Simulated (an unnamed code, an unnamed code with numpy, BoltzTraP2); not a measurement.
# Band extrema and thermoelectric coefficients of AlGaN2, part 3 of 3

Wanted: the gap, valleys, effective masses and constant-relaxation-time transport of AlGaN2.

unnamed code; DFT LDA, scalar-relativistic, plane waves, PAW.

So far, gap on the ground-state mesh (eV): step 2 (a first look on a coarse mesh) 2.86; step 3 (relaxing cell and atoms, k-mesh 8×8×6, smearing width 0.02 eV) 3.05; step 6 (k-mesh 8×8×6, smearing width 0.01 eV, other band count) 3.05. Also hole density-of-states mass at 300 K (m_e): step 7 (Boltzmann transport at constant relaxation time) 2.59.

## Step 8: The same bands in BoltzTraP2

BoltzTraP2 reads the same dense bands, as an independent check.

This step: DFT LDA, scalar-relativistic, plane waves, PAW; rigid bands, constant relaxation time (BoltzTraP2 26.3.1).

On the command line:

```bash
btp2 -vv -n 2 interpolate -m 5 -e -0.13 -E 0.13 boltztrap.boltztrap
btp2 -vv -n 2 integrate interpolation.bt2 300:801:250
```

Numbers of over 12 decimals in the logs are rounded to 6 here.

The log of the run:

```text
[... loader messages cut ...]
INFO    │ successfully loaded a VASP calculation
INFO    │ Fermi energy: 0.365473
INFO    │ Number of independent second-order linear response tensors: 2
INFO    │ Nvalence (before BANDANA) = 26.0
INFO    │ BANDANA output
INFO    │ 8 0.075879 0.236489 True
INFO    │ 9 0.153857 0.273436 True
INFO    │ 10 0.171649 0.301131 True
INFO    │ 11 0.186511 0.309342 True
INFO    │ 12 0.186511 0.309342 True
INFO    │ 13 0.421604 0.577253 True
INFO    │ 14 0.429190 0.590638 True
INFO    │ Nvalence (after BANDANA chops off low and high lying bands) = 10.0
INFO    │ there are 440 irreducible k points in the input
INFO    │ 2200 irreducible k points have been requested
INFO    │ 16 unique rotations
INFO    │ 35200 total k points in the sphere
INFO    │ 2563 irreducible k points have been generated
INFO    │ the interpolation took 0.66 s
INFO    │ about to save the results to <dir>
INFO    │ saving the results took 0.0889 s
INFO    │ successfully loaded a BT2 calculation
INFO    │ Fermi energy: 0.365473
INFO    │ sucessfully loaded interpolation.bt2
INFO    │ rebuilding the bands took 0.361 s
INFO    │ computing the DOS took 0.205 s
INFO    │ smoothing the DOS took 0.00058 s
INFO    │ Temperatures: [300. 550. 800.]
INFO    │ Fermi level from DFT: 0.365473
INFO    │ Refined Fermi level: 0.365564
INFO    │ Intrinsic chemical potential for each T: [0.36556393 0.36556393 0.36556393]
INFO    │ Chemical potentials: [0.0996267  0.10010159 0.10057648 0.10105136 0.10152625 0.10200114
INFO    │  ...
INFO    │ computing the FD moments took 0.293 s
INFO    │ trace output file: interpolation.trace
INFO    │ conductivity/seebeck output file: interpolation.condtens
INFO    │ Hall coefficient output file: interpolation.halltens
INFO    │ JSON output file: interpolation.btj
```

The job ended after 4.9 s (2 threads of Arm Neoverse V2, shared host; peak memory 0.43 GiB).

Resolved: 1.6 or more steps of the interpolation mesh to the thermal or Fermi wavevector, and some 400 points in the thermal shell; interpolated between the rows of .condtens and .halltens to the stated doping; y agrees with x. Transport, by row:

| T (K) | doping (cm^-3, + holes) | mu - E_VBM (eV) | S x (uV/K) | S z (uV/K) | sigma/tau x (1/(Ω m s)) | sigma/tau z (1/(Ω m s)) | kappa_e/tau x (W/(m K s)) | kappa_e/tau z (W/(m K s)) | R_H xyz, B along z (cm³/C) | resolved by the mesh |
| --- | --- | --- | --- | --- | --- | --- | --- | --- | --- | --- |
| 300 | -1.00e21 | 3.621 | -32 | -42.3 | 6.38e19 | 6.77e19 | 4.99e14 | 4.58e14 | -0.00634 | no |
| 300 | -3.00e20 | 3.398 | -50.8 | -53.1 | 2.19e19 | 1.93e19 | 1.71e14 | 1.53e14 | -0.022 | no |
| 300 | -1.00e20 | 3.275 | -73.2 | -74.3 | 8.80e18 | 6.16e18 | 6.94e13 | 5.57e13 | -0.0647 | no |
| 300 | -3.00e19 | 3.165 | -97.1 | -98.2 | 3.19e18 | 1.94e18 | 2.01e13 | 1.46e13 | -0.201 | no |
| 300 | -1.00e19 | 3.1 | -153.3 | -165.3 | 1.07e18 | 6.40e17 | 7.03e12 | 4.07e12 | -0.621 | no |
| 300 | -1.00e18 | 3.02 | -338.7 | -334.4 | 1.07e17 | 6.32e16 | 5.94e11 | 4.36e11 | -6.38 | no |
| 300 | 1.00e18 | 0.1203 | 628 | 622.1 | 2.76e16 | 2.27e16 | 1.60e11 | 1.58e11 | 4.61 | yes |
| 300 | 1.00e19 | 0.06 | 429.7 | 425.3 | 2.77e17 | 2.26e17 | 1.62e12 | 1.59e12 | 0.462 | yes |
| 300 | 3.00e19 | 0.0299 | 335.3 | 334 | 8.37e17 | 6.76e17 | 4.99e12 | 4.77e12 | 0.155 | yes |
| 300 | 1.00e20 | -0.0069 | 234.9 | 241.1 | 2.81e18 | 2.22e18 | 1.76e13 | 1.59e13 | 0.0478 | yes |
| 300 | 3.00e20 | -0.049 | 158.9 | 170.5 | 8.06e18 | 6.53e18 | 5.53e13 | 4.67e13 | 0.0158 | no |
| 300 | 1.00e21 | -0.1133 | 101.8 | 109.8 | 2.45e19 | 2.12e19 | 1.63e14 | 1.46e14 | 0.004 | yes |
| 550 | -1.00e21 | 3.615 | -49.8 | -53.7 | 6.55e19 | 6.60e19 | 8.71e14 | 8.37e14 | -0.00621 | no |
| 550 | -3.00e20 | 3.388 | -82.4 | -94.3 | 2.26e19 | 2.00e19 | 3.00e14 | 2.61e14 | -0.0212 | no |
| 550 | -1.00e20 | 3.254 | -114.1 | -134.5 | 8.70e18 | 6.49e18 | 1.21e14 | 9.59e13 | -0.0639 | no |
| 550 | -3.00e19 | 3.142 | -164.9 | -183.7 | 2.94e18 | 1.94e18 | 3.84e13 | 2.91e13 | -0.208 | no |
| 550 | -1.00e19 | 3.065 | -239.6 | -256.5 | 1.02e18 | 6.44e17 | 1.26e13 | 9.23e12 | -0.624 | no |
| 550 | -1.00e18 | 2.943 | -428.4 | -442.9 | 1.03e17 | 6.41e16 | 1.22e12 | 9.01e11 | -6.27 | no |
| 550 | 1.00e18 | 0.2718 | 725.6 | 735.7 | 2.55e16 | 2.17e16 | 2.89e11 | 2.61e11 | 4.38 | yes |
| 550 | 1.00e19 | 0.1623 | 527.7 | 537.9 | 2.55e17 | 2.17e17 | 2.90e12 | 2.62e12 | 0.438 | yes |
| 550 | 3.00e19 | 0.1093 | 433.9 | 444.3 | 7.65e17 | 6.50e17 | 8.72e12 | 7.84e12 | 0.146 | yes |
| 550 | 1.00e20 | 0.0492 | 332.9 | 343.9 | 2.53e18 | 2.16e18 | 2.91e13 | 2.59e13 | 0.0435 | yes |
| 550 | 3.00e20 | -0.011 | 246.1 | 257.3 | 7.45e18 | 6.43e18 | 8.64e13 | 7.63e13 | 0.0142 | yes |
| 550 | 1.00e21 | -0.092 | 163.1 | 172.1 | 2.36e19 | 2.12e19 | 2.76e14 | 2.45e14 | 0.0039 | yes |
| 800 | -1.00e21 | 3.606 | -70.1 | -74.6 | 6.53e19 | 6.51e19 | 1.22e15 | 1.19e15 | -0.0062 | yes |
| 800 | -3.00e20 | 3.371 | -113.9 | -128.6 | 2.23e19 | 1.99e19 | 4.21e14 | 3.70e14 | -0.0212 | no |
| 800 | -1.00e20 | 3.225 | -160.1 | -184.1 | 8.36e18 | 6.55e18 | 1.65e14 | 1.36e14 | -0.0641 | no |
| 800 | -3.00e19 | 3.102 | -228.4 | -254.6 | 2.73e18 | 1.95e18 | 5.37e13 | 4.31e13 | -0.212 | yes |
| 800 | -1.00e19 | 3.01 | -309.5 | -335.5 | 9.39e17 | 6.49e17 | 1.81e13 | 1.45e13 | -0.635 | yes |
| 800 | -1.00e18 | 2.844 | -501.2 | -526.6 | 9.52e16 | 6.48e16 | 1.81e12 | 1.45e12 | -6.35 | yes |
| 800 | 1.00e18 | 0.4436 | 788 | 795.9 | 2.40e16 | 2.12e16 | 3.86e11 | 3.31e11 | 4.07 | yes |
| 800 | 1.00e19 | 0.2846 | 589.9 | 597.8 | 2.40e17 | 2.12e17 | 3.89e12 | 3.33e12 | 0.406 | yes |
| 800 | 3.00e19 | 0.2083 | 495.7 | 503.6 | 7.19e17 | 6.37e17 | 1.17e13 | 9.99e12 | 0.135 | yes |
| 800 | 1.00e20 | 0.1232 | 393.4 | 401.1 | 2.39e18 | 2.12e18 | 3.89e13 | 3.32e13 | 0.0403 | yes |
| 800 | 3.00e20 | 0.0416 | 302.7 | 309.8 | 7.09e18 | 6.34e18 | 1.16e14 | 9.86e13 | 0.0132 | yes |
| 800 | 1.00e21 | -0.0603 | 210.3 | 215 | 2.30e19 | 2.10e19 | 3.80e14 | 3.22e14 | 0.00378 | yes |

Where its mesh resolves the carriers it lies within 3 µV/K of the own sums, in the mean over directions.

## Step 9: Transport again, with the gap or the interpolation changed

Another number of star functions tests whether the interpolation has settled.

This step: DFT LDA, scalar-relativistic, plane waves, PAW (unnamed code with numpy post-processing).

Numbers from this step:

```
hole density-of-states mass at 300 K     : 2.58 m_e, all valleys
electron density-of-states mass at 300 K : 0.292 m_e, all valleys; rough where light
```

Mean of the diagonal. Seebeck coefficient against n-type doping:

| n-type doping (cm^-3) | 300 K (μV/K) | 600 K (μV/K) | 900 K (μV/K) |
| --- | --- | --- | --- |
| 1.0e17 | -532 | -645 | -734 |
| 1.0e18 | -336 | -448 | -536 |
| 3.0e18 | -245 | -356 | -443 |
| 1.0e19 | -155 | -260 | -343 |
| 3.0e19 | -92.6 | -185 | -261 |
| 1.0e20 | -69.8 | -132 | -186 |
| 3.0e20 | -48.7 | -92.6 | -131 |
| 1.0e21 | -27.9 | -54.6 | -79.6 |

Mean of the diagonal. The Seebeck coefficient by p-type doping:

| p-type doping (cm^-3) | 300 K (μV/K) | 600 K (μV/K) | 900 K (μV/K) |
| --- | --- | --- | --- |
| 1.0e17 | 822 | 943 | 1008 |
| 1.0e18 | 624 | 744 | 810 |
| 3.0e18 | 530 | 650 | 715 |
| 1.0e19 | 427 | 546 | 611 |
| 3.0e19 | 334 | 452 | 517 |
| 1.0e20 | 238 | 351 | 414 |
| 3.0e20 | 164 | 263 | 322 |
| 1.0e21 | 104 | 177 | 227 |

Settings: bands on 18×18×14 points, 6271 star functions (12 a point), sums on 132×132×96; no shift of the gap.

For p-type 1e18 cm⁻³ at 900 K the Seebeck coefficient goes from 809 to 810 µV/K.

## Step 10: Outcome

```
gap                                                      : 3.055 eV, direct
valence-band maximum                                     : Γ
conduction-band minimum                                  : Γ
electron masses (mₑ)                                     : 0.246, 0.246, 0.391
hole masses along [100], from the top branch down (mₑ)   : 9.27, 0.215
hole masses along [001], from the top branch down (mₑ)   : 1.1, 1.1
Seebeck coefficient at 300 K, p-type 1e19 cm⁻³ (x, y, z) : 426, 426, 427 µV/K
```

**Reading.** AlGaN2 has a direct gap of 3.05 eV at this level, from Γ to Γ, with conductivity masses of 0.28 mₑ (from the curvature) for electrons and 1.1 mₑ (thermal average) for holes. The conduction valley is anisotropic: its heaviest mass is 1.6 times its lightest. A second conduction valley lies only 0.206 eV higher and fills at high doping or temperature. The valence top is 2-fold degenerate, so holes have several branches whose masses depend on direction. At 1e20 cm⁻³ and 300 K the power factor over τ is larger for holes, by a factor of 3.7; equal relaxation times are assumed, which favours heavy bands. BoltzTraP2 and the finer own interpolation differ by 1 µV/K in the median over 5 shared points, 2 at most. Between 1e17 and 1e18 cm⁻³ the Seebeck coefficient of holes falls by 198 µV/K, the (k/e) ln 10 = 198 µV/K a decade of a non-degenerate gas. The order of the valleys is fragile: by their volume potentials in LDA the M valley drops below the Γ valley at a volume change of about -2.9 %. Semilocal functionals usually give gaps that are too small, and light masses that are too light along with them. Spin–orbit coupling is left out, which can shift and split bands of the heavier elements. Heavy hole masses rest on level differences of a few meV, which the changing plane-wave count disturbs at this cutoff; they can be off by a quarter.

[Launcher and loader lines and one remark on files are left out of these logs.]

[Logs are printed without paths, hosts, clocks, repeated set-up lines and the standing remarks that a program may print on its own settings, such as how far it seeks lower states.]

[Hosts, paths, dates, database ids (printed as entryN), source tags and the programs' standing remarks are cut or masked in the printed files.]
